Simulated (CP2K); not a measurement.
**Core excitations of carbon dioxide**

Where do the core excitations of carbon dioxide lie (C K edge), and which settings decide that? Measured (gas-phase XAS, quoted in The effect of relative humidity on CaCl2 nanoparticles studied by soft X-ray absorption spectroscopy, pmc:8693708, 2021): C 1s → π* at 290.77 eV.

Method: linear-response TDDFT with core-valence separation, all-electron GAPW, in CP2K 2026.2.

## Step 1: The starting structure

Bond lengths: O1–C2 1.405 Å, C2–O3 1.405 Å. Angles: O1–C2–O3 180.0°.

## Step 2: Relaxing the start structure

The start structure is a rough guess, built from the bonding pattern.

run.inp

```
&GLOBAL
  PROJECT mol
  RUN_TYPE GEO_OPT
  PRINT_LEVEL LOW
  PREFERRED_DIAG_LIBRARY SCALAPACK
&END GLOBAL
&MOTION
  &GEO_OPT
    OPTIMIZER BFGS
    MAX_ITER 60
    MAX_FORCE 6.0E-4
    MAX_DR 6.0E-3
    RMS_DR 3.0E-3
  &END GEO_OPT
&END MOTION
&FORCE_EVAL
  &DFT
    BASIS_SET_FILE_NAME BASIS_MOLOPT_UZH
    POTENTIAL_FILE_NAME POTENTIAL_UZH
    CHARGE 0
    &MGRID
      CUTOFF 320
      REL_CUTOFF 40
    &END MGRID
    &SCF
      EPS_SCF 1.0E-6
      MAX_SCF 60
    &END SCF
    &XC
      &XC_FUNCTIONAL PBE
      &END XC_FUNCTIONAL
    &END XC
  &END DFT
  &SUBSYS
    &CELL
      ABC 10 10 10
      PERIODIC XYZ
    &END CELL
    &TOPOLOGY
      &CENTER_COORDINATES
      &END CENTER_COORDINATES
    &END TOPOLOGY
    &COORD
      O    -1.403000    0.075500    0.000000
      C    -0.000000    0.000000    0.000000
      O     1.403000   -0.075500    0.000000
    &END COORD
    &KIND O
      BASIS_SET TZV2P-MOLOPT-PBE-GTH-q6
      POTENTIAL GTH-PBE-q6
    &END KIND
    &KIND C
      BASIS_SET TZV2P-MOLOPT-PBE-GTH-q4
      POTENTIAL GTH-PBE-q4
    &END KIND
  &END SUBSYS
&END FORCE_EVAL
```

Run with:

```
OMP_NUM_THREADS=2 cp2k.psmp -i run.inp -o run.out
```

Numbers of over 12 decimals in the logs are rounded to 6 here.

Log:

```text
 [... set-up and first SCF ...]
    45 DIIS/Diag.  0.95E-05    0.3     0.00000034       -37.6446920401 -6.73E-12
  *** SCF run converged in    45 steps ***
  Electronic density on regular grids:        -15.9999998716        0.0000001284
  Core density on regular grids:               15.9999999995       -0.0000000005
  Total charge density on r-space grids:        0.0000001279
  Total charge density g-space grids:           0.0000001279
  Overlap energy of the core charge distribution:               3.69038e-09
[...]
Total charge density on r-space grids:        0.0000001669
  Total charge density g-space grids:           0.0000001669
  Overlap energy of the core charge distribution:               2.05628e-06
  Self energy of the core charge distribution:                -96.415052
  Core Hamiltonian energy:                                     27.670486
  Hartree energy:                                              39.632289
  Exchange-correlation energy:                                 -8.647766
  Total energy:                                               -37.760041
 ENERGY| Total FORCE_EVAL ( QS ) energy [hartree]            -37.760041
```

Run time: 41 s. Hardware: 2 threads of Arm Neoverse V2, shared host; peak memory 0.59 GiB.

The optimisation converged. Bond lengths (Å): O1–C2 1.179, C2–O3 1.179.

## Step 3: C K edge, PBEh(45%), aug-cc-pVTZ

One atom of each bonding pattern is excited: C2 (bonded to 2 O).

run.inp

```
&GLOBAL
  PROJECT mol
  RUN_TYPE ENERGY
  PRINT_LEVEL LOW
  PREFERRED_DIAG_LIBRARY SCALAPACK
&END GLOBAL
&FORCE_EVAL
  &DFT
    BASIS_SET_FILE_NAME EMSL_BASIS_SETS
    POTENTIAL_FILE_NAME POTENTIAL
    AUTO_BASIS RI_XAS MEDIUM
    CHARGE 0
    &MGRID
      CUTOFF 300
      REL_CUTOFF 50
      NGRIDS 5
    &END MGRID
    &QS
      METHOD GAPW
    &END QS
    &POISSON
      PERIODIC NONE
      PSOLVER WAVELET
    &END POISSON
    &SCF
      SCF_GUESS ATOMIC
      EPS_SCF 1.0E-07
      MAX_SCF 60
    &END SCF
    &XC
      &XC_FUNCTIONAL
        &HYB_GGA_XC_PBEH
          _BETA 0.45
        &END HYB_GGA_XC_PBEH
      &END XC_FUNCTIONAL
      &HF
        FRACTION 0.45
        &MEMORY
          MAX_MEMORY 3600
        &END MEMORY
      &END HF
    &END XC
    &XAS_TDP
      &DONOR_STATES
        DEFINE_EXCITED BY_INDEX
        ATOM_LIST 2
        STATE_TYPES 1s
        N_SEARCH 3
        LOCALIZE
      &END DONOR_STATES
      TAMM_DANCOFF T
      N_EXCITED 30
      GRID C 150 200
      &KERNEL
        RI_REGION 3
        &XC_FUNCTIONAL
          &HYB_GGA_XC_PBEH
            _BETA 0.45
          &END HYB_GGA_XC_PBEH
        &END XC_FUNCTIONAL
        &EXACT_EXCHANGE
          FRACTION 0.45
        &END EXACT_EXCHANGE
      &END KERNEL
    &END XAS_TDP
    &LOCALIZE
    &END LOCALIZE
  &END DFT
  &SUBSYS
    &CELL
      ABC 11 11 11
      PERIODIC NONE
    &END CELL
    &TOPOLOGY
      &CENTER_COORDINATES
      &END CENTER_COORDINATES
    &END TOPOLOGY
    &COORD
      O    -1.175469    0.090749    0.000000
      C    -0.000000    0.000018   -0.000000
      O     1.175469   -0.090767    0.000000
    &END COORD
    &KIND O
      BASIS_SET aug-cc-pVTZ
      POTENTIAL ALL
    &END KIND
    &KIND C
      BASIS_SET aug-cc-pVTZ
      POTENTIAL ALL
    &END KIND
  &END SUBSYS
&END FORCE_EVAL
```

Log:

```text
[banner, memory and clock lines left out]
 [... set-up lines ...]
 [... banner ...]
 TOTAL NUMBERS AND MAXIMUM NUMBERS
  Total number of            - Atomic kinds:                                   2
                             - Atoms:                                          3
                             - Shell sets:                                    39
                             - Shells:                                        42
                             - Primitive Cartesian functions:                 66
                             - Cartesian basis functions:                    165
                             - Spherical basis functions:                    138
  Maximum angular momentum of the orbital basis functions:                     3
 SCF PARAMETERS         Density guess:                                    ATOMIC
                        max_scf:                                              60
                        max_scf_history:                                       0
                        max_diis:                                              4
                        eps_scf:                                        1.00E-07
                        eps_scf_history:                                0.00E+00
                        eps_diis:                                       1.00E-01
                        eps_eigval:                                     1.00E-05
                        level_shift [a.u.]:                             0.000000
                        Mixing method:                           DIRECT_P_MIXING
                        No outer SCF
 Extrapolation method: initial_guess
 Number of electrons:                                                         22
 Number of occupied orbitals:                                                 11
 Number of molecular orbitals:                                                11
 Number of orbital functions:                                                138
 Number of independent orbital functions:                                    138
 SCF WAVEFUNCTION OPTIMIZATION
  Step     Update method      Time    Convergence         Total energy    Change
     1 P_Mix/Diag. 0.40E+00    5.9     0.28736537      -188.9096731702 -1.89E+02
     2 P_Mix/Diag. 0.40E+00    1.2     0.15924189      -188.6559911492  2.54E-01
     3 P_Mix/Diag. 0.40E+00    1.2     0.10037333      -188.5479912178  1.08E-01
     4 P_Mix/Diag. 0.40E+00    1.2     0.06324166      -188.4994507701  4.85E-02
     5 DIIS/Diag.  0.72E-02    1.2     0.04345023      -188.4762986261  2.32E-02
     6 DIIS/Diag.  0.12E-02    1.2     0.00029893      -188.4503222464  2.60E-02
     7 DIIS/Diag.  0.16E-02    1.2     0.00084349      -188.4503201575  2.09E-06
     8 DIIS/Diag.  0.45E-03    1.2     0.00018658      -188.4503243633 -4.21E-06
     9 DIIS/Diag.  0.22E-03    1.2     0.00009439      -188.4503245155 -1.52E-07
    10 DIIS/Diag.  0.24E-04    1.2     0.00000374      -188.4503245451 -2.96E-08
    11 DIIS/Diag.  0.39E-05    1.2     0.00000129      -188.4503245453 -2.16E-10
    12 DIIS/Diag.  0.13E-05    1.2     0.00000031      -188.4503245453 -9.58E-12
    13 DIIS/Diag.  0.33E-06    1.2     0.00000006      -188.4503245453 -9.66E-13
  *** SCF run converged in    13 steps ***
  Electronic density on regular grids:        -16.0941094944        5.9058905056
  Core density on regular grids:               22.0000000000        0.0000000000
  Hard and soft densities (Lebedev):         -113.4855483808     -107.5796588092
  Total Rho_soft + Rho1_hard - Rho1_soft      -21.9999990660
  Total charge density (r-space):               0.0000009340
  Total Rho_soft + Rho0_soft (g-space):         0.0000006775
  Overlap energy of the core charge distribution:               8.22221e-06
  Self energy of the core charge distribution:               -174.932987
  Core Hamiltonian energy:                                    -20.507261
  Hartree energy:                                              33.583227
  Exchange-correlation energy:                                 -5.045281
  Hartree-Fock Exchange energy:                                -9.701527
  GAPW| Exc from hard and soft atomic rho1:                    -7.568890
  GAPW| local Eh = 1 center integrals:                         -4.277614
  Total energy:                                              -188.450325
  !===========================================================================!
  !                              XAS TDP                                      !
  !    Starting TDDFPT driven X-rays absorption spectroscopy calculations     !
  !===========================================================================!
  # Create and initialize the XAS_TDP environment
 LOCALIZE| The spread relative to a set of orbitals is computed
 LOCALIZE| Orbitals to be localized: Those with index between          1 and        3
 LOCALIZE| Spread defined by the Berry phase operator
 LOCALIZE| Optimal unitary transformation generated by Jacobi algorithm
  XAS_TDP| Reference calculation: Restricted Closed-Shell Kohn-Sham
  XAS_TDP| Tamm-Dancoff Approximation (TDA): On
  XAS_TDP| Transition Dipole Representation: VELOCITY
  XAS_TDP| EPS_PGF_XAS: 1.0E-05 (= EPS_PGF_ORB)
  XAS_TDP| EPS_FILTER: 1.0E-10
  XAS_TDP| Radial Grid(s) Info: Kind,  na,  nr
                                   C, 150, 200
  XAS_TDP| RI Region's Radius:  3.00 Ang
  XAS_TDP| XC Kernel Functional(s) used for the kernel:
 [... set-up lines ...]
  XAS_TDP| Exact Exchange Kernel: Yes
  EXACT_EXCHANGE| Scale: 0.450
  EXACT_EXCHANGE| Potential : Coulomb
  EXACT_EXCHANGE| EPS_SCREENING: 1.0E-08
  XAS_TDP| Overlap matrix occupation:  1.00
  # Localizing core orbitals for better identification
    Spread Functional     sum_in -w_i ln(|z_in|^2)    sum_in w_i(1-|z_in|^2)
                          sum_in w_i(1-|z_in|^2)/n
    Initial Spread (Berry) :                10.9677107124        8.7159101396
                                             2.9053033799
    Localization by iterative Jacobi rotation
    Localization  for spin   1 converged in      1 iterations
    Spread Functional     sum_in -w_i ln(|z_in|^2)    sum_in w_i(1-|z_in|^2)
                          sum_in w_i(1-|z_in|^2)/n
    Total Spread (Berry) :                   0.2057058164        0.2054705793
                                             0.0684901931
  # Diagonalize localized MOs wrt the KS matrix in the subspace of each excited
    atom for better donor state identification.
  # Assign the relevant subset of the    3  lowest energy MOs to excited atoms
                    Associated    Associated        Distance to   MO spread (Ang^2)
  Spin  MO index    atom index     atom kind    MO center (Ang)   -w_i ln(|z_ij|^2)
     1         3             2             C          4.028E-09           2.762E-02
  # Integrating the xc kernel on the atomic grids ...
      Excited atom, natoms in RI_REGION:
                 2                    3
  # Computing the RI 3-center Coulomb integrals ...
  # Computing the RI 3-center Exchange integrals for batch    1(/   1) of 1 atoms of kind: C
  # Start of calculations for donor state of type 1s for atom   2 of kind C
    The following localized MO(s) have been associated with the donor state(s)
    based on the overlap with the components of a minimal STO basis:
                                             Spin   MO index     overlap(sum)
                                                1          3          1.00771
    The next best overlap for spin 1 is 0.00000 for MO with index    1
    Mulliken population analysis retricted to the associated MO(s) yields:
                                                  Spin  MO index     charge
                                                     1         3      1.009
    Calculations done:
    First singlet XAS excitation energy (eV):                285.269249
  !===========================================================================!
  !     End of TDDFPT driven X-rays absorption spectroscopy calculations      !
  !===========================================================================!
 ENERGY| Total FORCE_EVAL ( QS ) energy [hartree]           -188.450325
```

It took 26 s on 2 threads; peak memory 1.4 GiB.

138 basis functions. The leading line of an atom is its first one with 35 % of the strongest within 2.5 eV of its lowest line over the strength cut. The first lines with a strength over 0.0015, states within 0.01 eV together:

| atom | energy (eV) | states | strength, one atom |
| --- | --- | --- | --- |
| C2 (bonded to 2 O) | 285.27 | 2 | 0.1723 |
|  | 290.70 | 2 | 0.0040 |
|  | 294.69 | 1 | 0.0018 |
|  | 294.71 | 2 | 0.0037 |
|  | 298.12 | 2 | 0.0413 |
|  | 301.92 | 1 | 0.0298 |

On this uncorrected scale the thresholds (GW2X ionisation energy less its shift, from the run below) lie at C2 291.4 eV; lines above them are discretised continuum.

Broadened with Gaussians of full width 0.5 eV, alike atoms added (oscillator strength per eV; rows of zeros left out):

| E (eV) | sum |
| --- | --- |
| 284.75 | 0.017 |
| 285.00 | 0.146 |
| 285.25 | 0.320 |
| 285.50 | 0.179 |
| 285.75 | 0.026 |
| 286.00 | 0.001 |
| 290.25 | 0.001 |
| 290.50 | 0.005 |
| 290.75 | 0.007 |
| 291.00 | 0.003 |
| 291.25 | 0.001 |
| 294.25 | 0.001 |
| 294.50 | 0.006 |
| 294.75 | 0.010 |
| 295.00 | 0.004 |
| 295.75 | 0.001 |
| 296.00 | 0.001 |
| 297.50 | 0.001 |
| 297.75 | 0.018 |
| 298.00 | 0.066 |
| 298.25 | 0.063 |
| 298.50 | 0.015 |
| 298.75 | 0.001 |

## Step 4: GW2X correction, C K edge

Changed: GW2X switched on. The orbitals of the earlier run with this functional and basis are copied in, so most of the SCF is skipped.

run.inp: that of step 3 with these lines changed.

```diff
@@ -25,3 +25,3 @@
     &SCF
-      SCF_GUESS ATOMIC
+      SCF_GUESS RESTART
       EPS_SCF 1.0E-07
@@ -64,2 +64,4 @@
       &END KERNEL
+      &GW2X
+      &END GW2X
     &END XAS_TDP
```

Log:

```text
 [... SCF ...]
 Total energy:                                              -188.450325
 [...]
  # Start of calculations for donor state of type 1s for atom   2 of kind C
    The following localized MO(s) have been associated with the donor state(s)
    based on the overlap with the components of a minimal STO basis:
                                             Spin   MO index     overlap(sum)
                                                1          3          1.00771
    The next best overlap for spin 1 is 0.00000 for MO with index    1
    Mulliken population analysis retricted to the associated MO(s) yields:
                                                  Spin  MO index     charge
                                                     1         3      1.009
    - GW2X correction for donor MO with spin  1 and MO index    3:
                             iteration                convergence (eV)
                                     1                       11.500000
                                     2                        0.866552
                                     3                        0.137532
                                     4                        0.000235
      Final GW2X shift for this donor MO (eV):   6.593537
    Calculations done:
    First singlet XAS excitation energy (eV):                291.862786
    Ionization potentials for XPS (GW2X):                    298.005081
  !===========================================================================!
  !     End of TDDFPT driven X-rays absorption spectroscopy calculations      !
  !===========================================================================!
 ENERGY| Total FORCE_EVAL ( QS ) energy [hartree]           -187.693575
```

Elapsed: 13 s, on 2 threads; peak memory 1.4 GiB.

The closing ENERGY line (-187.694 Ha) differs from the SCF total energy (-188.450 Ha); it is printed after the GW2X step and isn't used here.

Against PBEh(45%) in aug-cc-pVTZ, the leading line moves by +6.59 eV, to 291.86 eV.

| atom | GW2X shift (eV) | core ionisation energy (eV) | leading line (eV) | term value (eV) |
| --- | --- | --- | --- | --- |
| C2 | 6.59 | 298.01 | 291.86 | 6.15 |

## Step 5: Another functional, C K edge

Changed: functional from PBEh(45%) to BHandHLYP.

run.inp: that of step 3 with these lines changed.

```diff
@@ -31,8 +31,7 @@
       &XC_FUNCTIONAL
-        &HYB_GGA_XC_PBEH
-          _BETA 0.45
-        &END HYB_GGA_XC_PBEH
+        &HYB_GGA_XC_BHANDHLYP
+        &END HYB_GGA_XC_BHANDHLYP
       &END XC_FUNCTIONAL
       &HF
-        FRACTION 0.45
+        FRACTION 0.5
         &MEMORY
@@ -56,8 +55,7 @@
         &XC_FUNCTIONAL
-          &HYB_GGA_XC_PBEH
-            _BETA 0.45
-          &END HYB_GGA_XC_PBEH
+          &HYB_GGA_XC_BHANDHLYP
+          &END HYB_GGA_XC_BHANDHLYP
         &END XC_FUNCTIONAL
         &EXACT_EXCHANGE
-          FRACTION 0.45
+          FRACTION 0.5
         &END EXACT_EXCHANGE
```

Log:

```text
 [... SCF ...]
 Total energy:                                              -188.559883
 [...]
  # Start of calculations for donor state of type 1s for atom   2 of kind C
    The following localized MO(s) have been associated with the donor state(s)
    based on the overlap with the components of a minimal STO basis:
                                             Spin   MO index     overlap(sum)
                                                1          3          1.00782
    The next best overlap for spin 1 is 0.00000 for MO with index    1
    Mulliken population analysis retricted to the associated MO(s) yields:
                                                  Spin  MO index     charge
                                                     1         3      1.009
    Calculations done:
    First singlet XAS excitation energy (eV):                287.202920
  !===========================================================================!
  !     End of TDDFPT driven X-rays absorption spectroscopy calculations      !
  !===========================================================================!
 ENERGY| Total FORCE_EVAL ( QS ) energy [hartree]           -188.559883
```

It took 26 s on 2 threads; peak memory 1.4 GiB.

Against PBEh(45%) in aug-cc-pVTZ, the leading line moves by +1.93 eV, to 287.20 eV; the strength of C2's goes from 0.1723 to 0.1812. The next line of C2 over the strength cut lies 5.73 eV higher, against 5.43.

[end of part 1 of 2]

[Banner, clock and machine lines of the logs are left out without a mark of their own.]

[Logs are printed without paths, hosts, clocks, repeated set-up lines and the standing remarks that a program may print on its own settings, such as how far it seeks lower states.]

[Hosts, paths, dates, database ids (printed as entryN), source tags and the programs' standing remarks are cut or masked in the printed files.]
